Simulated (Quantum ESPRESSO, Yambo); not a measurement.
## BP (F-43m): changed settings of a GW run in Yambo

What do changed inputs do to GW on BP (F-43m)?

Main program and level: Yambo 5.3.0; PBE and many-body steps on it, plane waves.

### 1. The structure

Symmetry: F-43m, No. 216, cubic system. The conventional cell has a = 4.538 Å, b = 4.538 Å, c = 4.538 Å, α = 90.00°, β = 90.00°, γ = 90.00°. Nearest to B lie 4 P at 1.97 Å. Nearest to P lie 4 B at 1.97 Å. Farther neighbours are not listed.

Structure file:

```cif
data_structure
_symmetry_space_group_name_H-M 'F-43m'
_symmetry_Int_Tables_number 216
_cell_length_a 4.5380
_cell_length_b 4.5380
_cell_length_c 4.5380
_cell_angle_alpha 90.000
_cell_angle_beta 90.000
_cell_angle_gamma 90.000
_cell_volume 93.45
loop_
_atom_site_label
_atom_site_type_symbol
_atom_site_symmetry_multiplicity
_atom_site_Wyckoff_symbol
_atom_site_fract_x
_atom_site_fract_y
_atom_site_fract_z
_atom_site_occupancy
B1 B 4 a 0.00000 0.00000 0.00000 1
P1 P 4 d 0.25000 0.25000 0.75000 1
```

The cell and positions come from the Crystallography Open Database and are kept as given unless a step says otherwise.

### 2. Base

This step: Yambo 5.3.0; G0W0 on PBE, plane waves, norm-conserving pseudopotentials.

G0W0 replaces the xc potential by the self-energy, built once from these orbitals. Only a window of levels is corrected, while the sums run over the empty bands that the input names.

Contents of gw2.in:

```
HF_and_locXC
gw0
dyson
ppa
em1d
rim_cut
RandQpts= 1000000
RandGvec= 1 RL
EXXRLvcs= 68 Ry
VXCRLvcs= 272 Ry
Chimod= "HARTREE"
% BndsRnXp
 1 | 116 |
%
NGsBlkXp= 17 Ry
% LongDrXp
 1 | 1 | 1 |
%
% GbndRnge
 1 | 116 |
%
DysSolver= "n"
ExtendOut
PPAPntXp= 27.21138 eV
% QPkrange
 1 | 1 | 3 | 6 |
 18 | 18 | 3 | 6 |
%
```

Command:

```sh
$ OMP_NUM_THREADS=1 mpirun -n 4 yambo -F gw2.in -J gw2 -C gw2 > gw2.log
```

The log of the run:

```text
 Yambo, version 5.3.0

 [02] CORE Variables Setup
 =========================

  [... cell, symmetries and grids as in the set-up ...]

  [02.05] Energies & Occupations
  ==============================

  [X] === General ===
  [X] Electronic Temperature                        :  0.000000  0.000000 [eV K]
  [X] Bosonic    Temperature                        :  0.000000  0.000000 [eV K]
  [X] Finite Temperature mode                       : no
  [X] El. density                                   :  0.34242E+24 [cm-3]
  [X] Fermi Level                                   :  9.241273 [eV]

  [X] === Gaps and Widths ===
  [X] Conduction Band Min                           :  1.280512 [eV]
  [X] Valence Band Max                              :  0.000000 [eV]
  [X] Filled Bands                                  :   4
  [X] Empty Bands                                   :    5  279
  [X] Direct Gap                                    :  3.406803 [eV]
  [X] Direct Gap localized at k                     :  1
  [X] Indirect Gap                                  :  1.280512 [eV]
  [X] Indirect Gap between kpts                     :   1  18
  [X] Last valence band width                       :  5.466754 [eV]
  [X] 1st conduction band width                     :  4.052812 [eV]

 [03] Transferred momenta grid and indexing
 ==========================================

 IBZ Q-points                                      :  29
 BZ  Q-points                                      :   512

 K/Q-points units:
 rlu = crystal or reduced units; cc = cartesian coordinates; iku = interal k-units

 Q [ 1]         [rlu]:  0.000000  0.000000  0.000000
 Q [ 2]         [rlu]: -0.53086E-18 -0.53086E-18  0.12500
 Q [ 3]         [rlu]: -0.10617E-17 -0.10617E-17  0.25000
 Q [ 4]         [rlu]: -0.12375E-16 -0.12375E-16  0.37500
 Q [ 5]         [rlu]:  0.21235E-17  0.21235E-17 -0.50000
 Q [ 6]         [rlu]: -0.45253E-17  0.12500      0.12500
 Q [ 7]         [rlu]: -0.74698E-17  0.12500      0.25000
 Q [ 8]         [rlu]: -0.28817E-16  0.12500      0.37500
 Q [ 9]         [rlu]:  0.55886E-16  0.12500      0.50000
 Q [10]         [rlu]:  0.21235E-17  0.12500     -0.37500
     [... 17 further rows ...]
 Q [28]         [rlu]:  0.125000 -0.500000 -0.375000
 Q [29]         [rlu]:  0.250000 -0.500000 -0.250000

 [04] Coloumb potential Random Integration (RIM)
 ===============================================

  [04.01] RIM initialization
  ==========================

  * Diagonal components only detected *

  8 x (sBL volume)        :  0.024583 [a.u.]
  sBZ random points       :  1000000
  Points outside the sBZ  :   7987327
  RL volume               :  1.573293 [a.u.]
  Integrated volume       :  1.575789 [a.u.]

  [04.02] RIM integrals
  =====================

  Gamma point sphere radius             :  0.052742 [a.u.]
  Points outside the sphere             :   799513
  [Int_sBZ(q=0) 1/q^2]*(Vol_sBZ)^(-1/3) =:  7.764325
                                 should be <:  7.795600

  Summary of Coulomb integrals for non-metallic bands |Q|[au] RIM/Bare

  Q [1] 0.100000E-4 0.995988 * Q [2] 0.158631 1.066458
  Q [6] 0.183171 1.065091 * Q [12] 0.259043 1.027253
  Q [7] 0.303755 1.020682 * Q [3] 0.317261 1.018308
  Q [13] 0.366342 1.014848 * Q [11] 0.399212 1.011996
  Q [22] 0.409583 1.011845 * Q [8] 0.448675 1.010056
  Q [14] 0.475892 1.009230 * Q [4] 0.475892 1.009072
[...]
Q [27] 0.660432 1.005345 * Q [24] 0.685363 1.005053
  Q [26] 0.703481 1.005038 * Q [21] 0.732684 1.004689
  Q [28] 0.755233 1.004511 * Q [20] 0.777128 1.004279
  Q [29] 0.819165 1.004071

 [WARNING] [Xp] User bands 1-116 break level degeneracy

 [05] Dipoles
 ============

  [05.01] Setup: observables and procedures
  =========================================

 [06] Dynamic Dielectric Matrix (PPA)
 ====================================

 [WR./gw2//ndb.pp]---------------------------------------------------------------
  Brillouin Zone Q/K grids (IBZ/BZ)                :    29   512    29   512
  RL vectors                                       :  2085 [WF]
  Coulomb cutoff potential                         : none
  Electronic Temperature                           :  0.000000 [K]
  Bosonic    Temperature                           :  0.000000 [K]
  PPA    diel. fun.  energies                      : Perdew, Burke & Ernzerhof(X)+Perdew, Burke & Ernzerhof(C)
  wavefunctions                                    : Perdew, Burke & Ernzerhof(X)+Perdew, Burke & Ernzerhof(C)
  Global Gauge                                     : length
  X matrix size                                    :  181
  X band range                                     :    1  116
  X e/h energy range                               : -1.000000 -1.000000 [eV]
  X Time ordering                                  : R
  X Hxc Kernel                                     : HARTREE
  X Drude frequency                                :  0.000000  0.000000
  X poles                                          :  100.0000 [o/o]
  RL vectors in the sum                            :  2085
  [r,Vnl] included                                 : yes
  Field direction                                  :  0.577350E-5  0.577350E-5  0.577350E-5
  BZ energy Double Grid                            : no
  BZ energy DbGd points                            : 0
  BZ Q point size factor                           : -1.000000
  X Optical Averaged directions                    : none

 [07] Local Exchange-Correlation + Non-Local Fock
 ================================================

 [VXC] Plane waves :  11935
 [EXS] Plane waves :  1471

 QP @ state[ 1 ] K range:  1  1
 QP @ state[ 1 ] b range:   3   6
 QP @ state[ 2 ] K range:  18  18
 QP @ state[ 2 ] b range:   3   6

 [xc] Functional : Perdew, Burke & Ernzerhof(X)+Perdew, Burke & Ernzerhof(C)
 [xc] LIBXC used to calculate xc functional
  PP Number of Atomic Species                      :  2
  NLCC RL compoments                               :  11935
  PP Number of Atomic Species                      :  2
  NLCC RL compoments                               :  11935

 [xc] E_xc :  -2.820910 [Ha]
      E_xc :  -5.641820 [Ry]

  Local XC kind (lXC) : Perdew, Burke & Ernzerhof(X)+Perdew, Burke & Ernzerhof(C)
  Non-Local XC kind (nlXC) : Hartree-Fock

  Corrections @ K [1] :  [eV]
 <3|nlXC|3> = -14.90583  0.43230E-18 <3|lXC|3> = -13.29750  0.27751E-20
 <4|nlXC|4> = -14.90581  0.16587E-17 <4|lXC|4> = -13.29750 -0.18866E-15
 <5|nlXC|5> = -7.342946  0.12032E-17 <5|lXC|5> = -12.02603  0.13811E-19
 <6|nlXC|6> = -7.342952 -0.30014E-17 <6|lXC|6> = -12.02603 -0.94408E-16

  Corrections @ K [18] :  [eV]
 <3|nlXC|3> = -15.78733 -0.23846E-17 <3|lXC|3> = -12.53017  0.23607E-16
 <4|nlXC|4> = -15.78745  0.11894E-16 <4|lXC|4> = -12.53017  0.94411E-16
 <5|nlXC|5> = -6.867622 -0.38022E-17 <5|lXC|5> = -11.02522  0.94409E-16
 <6|nlXC|6> = -5.938397 -0.27176E-17 <6|lXC|6> = -10.56584  0.47206E-16

 [08] Dyson equation: Newton solver
 ==================================

  [08.01] G0W0 (W PPA)
  ====================

  [  GW  ] Bands range     :    1  116
  [GW/PPA] G damping       :  0.100000 [eV]

  QP @ state[ 1 ] K range:  1  1
  QP @ state[ 1 ] b range:   3   6
  QP @ state[ 2 ] K range:  18  18
  QP @ state[ 2 ] b range:   3   6

   Sc/G bands                                       :    1  116
   Sc/G damping                                     :  0.100000 ev
   Sc bands terminator                              : no
   Sx RL components                                 :  1471

   QP @ state[ 1 ] K range                          :  1  1
   QP @ state[ 1 ] b range                          :   3   6
   QP @ state[ 2 ] K range                          :  18  18
   QP @ state[ 2 ] b range                          :   3   6
   GF energies kind                                 : Perdew, Burke & Ernzerhof(X)+Perdew, Burke & Ernzerhof(C)
   GF WF`s kind                                     : Perdew, Burke & Ernzerhof(X)+Perdew, Burke & Ernzerhof(C)
   Xs energies kind                                 : Perdew, Burke & Ernzerhof(X)+Perdew, Burke & Ernzerhof(C)
   Xs WF`s kind                                     : Perdew, Burke & Ernzerhof(X)+Perdew, Burke & Ernzerhof(C)

 [11] Game Over & Game summary
```

It took 7.6 min on 4 MPI ranks of Arm Neoverse V1, shared host; peak memory 1.6 GiB; 30 min of CPU time.

This step gave:

| Item | Value |
| --- | --- |
| G0W0 gap on the points computed | 2.032 eV |
| starting gap on the mesh | 1.281 eV |
| k of the valence top | 0, 0, 0 |
| k of the conduction bottom | 0, 0.375, 0.375 |
| least direct G0W0 gap on the computed points | 4.287 eV |
| Z at the valence top | 0.7957 |
| Z at the conduction bottom | 0.8078 |

The gap on the mesh goes from 1.28 eV to 2.03 eV, a correction of +0.75 eV.

### 3. Exchange cutoff

gw6.in, as its differences from gw2.in of step 2:

```diff
@@ -8,3 +8,3 @@
 RandGvec= 1 RL
-EXXRLvcs= 68 Ry
+EXXRLvcs= 7 Ry
 VXCRLvcs= 272 Ry
```

Command:

```sh
$ OMP_NUM_THREADS=1 mpirun -n 4 yambo -F gw6.in -J gw6,gw2_W -C gw6 > gw6.log
```

The log of the run:

```text
 Yambo, version 5.3.0

 [02] CORE Variables Setup
 =========================

  [... cell, symmetries and grids as in the set-up ...]

  [02.05] Energies & Occupations
  ==============================

  [X] === General ===
  [X] Electronic Temperature                        :  0.000000  0.000000 [eV K]
  [X] Bosonic    Temperature                        :  0.000000  0.000000 [eV K]
  [X] Finite Temperature mode                       : no
  [X] El. density                                   :  0.34242E+24 [cm-3]
  [X] Fermi Level                                   :  9.241273 [eV]

  [X] === Gaps and Widths ===
  [X] Conduction Band Min                           :  1.280512 [eV]
  [X] Valence Band Max                              :  0.000000 [eV]
  [X] Filled Bands                                  :   4
  [X] Empty Bands                                   :    5  279
  [X] Direct Gap                                    :  3.406803 [eV]
  [X] Direct Gap localized at k                     :  1
  [X] Indirect Gap                                  :  1.280512 [eV]
  [X] Indirect Gap between kpts                     :   1  18
  [X] Last valence band width                       :  5.466754 [eV]
  [X] 1st conduction band width                     :  4.052812 [eV]

 [03] Transferred momenta grid and indexing
 ==========================================

 IBZ Q-points                                      :  29
 BZ  Q-points                                      :   512

 K/Q-points units:
 rlu = crystal or reduced units; cc = cartesian coordinates; iku = interal k-units

 Q [ 1]         [rlu]:  0.000000  0.000000  0.000000
 Q [ 2]         [rlu]: -0.53086E-18 -0.53086E-18  0.12500
 Q [ 3]         [rlu]: -0.10617E-17 -0.10617E-17  0.25000
[...]
Q [ 8]         [rlu]: -0.28817E-16  0.12500      0.37500
 Q [ 9]         [rlu]:  0.55886E-16  0.12500      0.50000
 Q [10]         [rlu]:  0.21235E-17  0.12500     -0.37500
     [... 17 further rows ...]
 Q [28]         [rlu]:  0.125000 -0.500000 -0.375000
 Q [29]         [rlu]:  0.250000 -0.500000 -0.250000

 [04] Coloumb potential Random Integration (RIM)
 ===============================================

 Summary of Coulomb integrals for non-metallic bands |Q|[au] RIM/Bare

 Q [1] 0.100000E-4 0.995988 * Q [2] 0.158631 1.066458
 Q [6] 0.183171 1.065091 * Q [12] 0.259043 1.027253
 Q [7] 0.303755 1.020682 * Q [3] 0.317261 1.018308
[...]
Q [26] 0.703481 1.005038 * Q [21] 0.732684 1.004689
 Q [28] 0.755233 1.004511 * Q [20] 0.777128 1.004279
 Q [29] 0.819165 1.004071

 [WARNING] [Xp] User bands 1-116 break level degeneracy

 [05] Dipoles
 ============

  [05.01] Setup: observables and procedures
  =========================================

 [06] Dynamic Dielectric Matrix (PPA)
 ====================================

   Sc/G bands                                       :    1  116
   Sc/G damping                                     :  0.100000 ev
   Sc bands terminator                              : no
   Sx RL components                                 :   65

   QP @ state[ 1 ] K range                          :  1  1
   QP @ state[ 1 ] b range                          :   3   6
   QP @ state[ 2 ] K range                          :  18  18
   QP @ state[ 2 ] b range                          :   3   6
   GF energies kind                                 : Perdew, Burke & Ernzerhof(X)+Perdew, Burke & Ernzerhof(C)
   GF WF`s kind                                     : Perdew, Burke & Ernzerhof(X)+Perdew, Burke & Ernzerhof(C)
   Xs energies kind                                 : Perdew, Burke & Ernzerhof(X)+Perdew, Burke & Ernzerhof(C)
   Xs WF`s kind                                     : Perdew, Burke & Ernzerhof(X)+Perdew, Burke & Ernzerhof(C)

 [11] Game Over & Game summary
```

Run time: 2.4 min. Hardware: 4 MPI ranks; peak memory 1.6 GiB.

Numbers from this step:

* G0W0 gap on the points computed: 2.007 eV
* starting gap on the mesh: 1.281 eV
* k of the valence top: 0, 0, 0
* k of the conduction bottom: 0, 0.375, 0.375
* least direct G0W0 gap on the computed points: 4.291 eV
* Z at the valence top: 0.7957
* Z at the conduction bottom: 0.8078

(Part 1 of 2 ends here.)

[Paths, hosts, dates, memory and timing lines, banners, echoed tables and standing remarks are left out of the program output.]

[Logs are printed without paths, hosts, clocks, repeated set-up lines and the standing remarks that a program may print on its own settings, such as how far it seeks lower states.]

[Runs of the session that timed out or met a known fault of the program may be left out.]

[Hosts, paths, dates, database ids (printed as entryN), source tags and the programs' standing remarks are cut or masked in the printed files.]

[This study's Quantum ESPRESSO runs used version 7.5.]
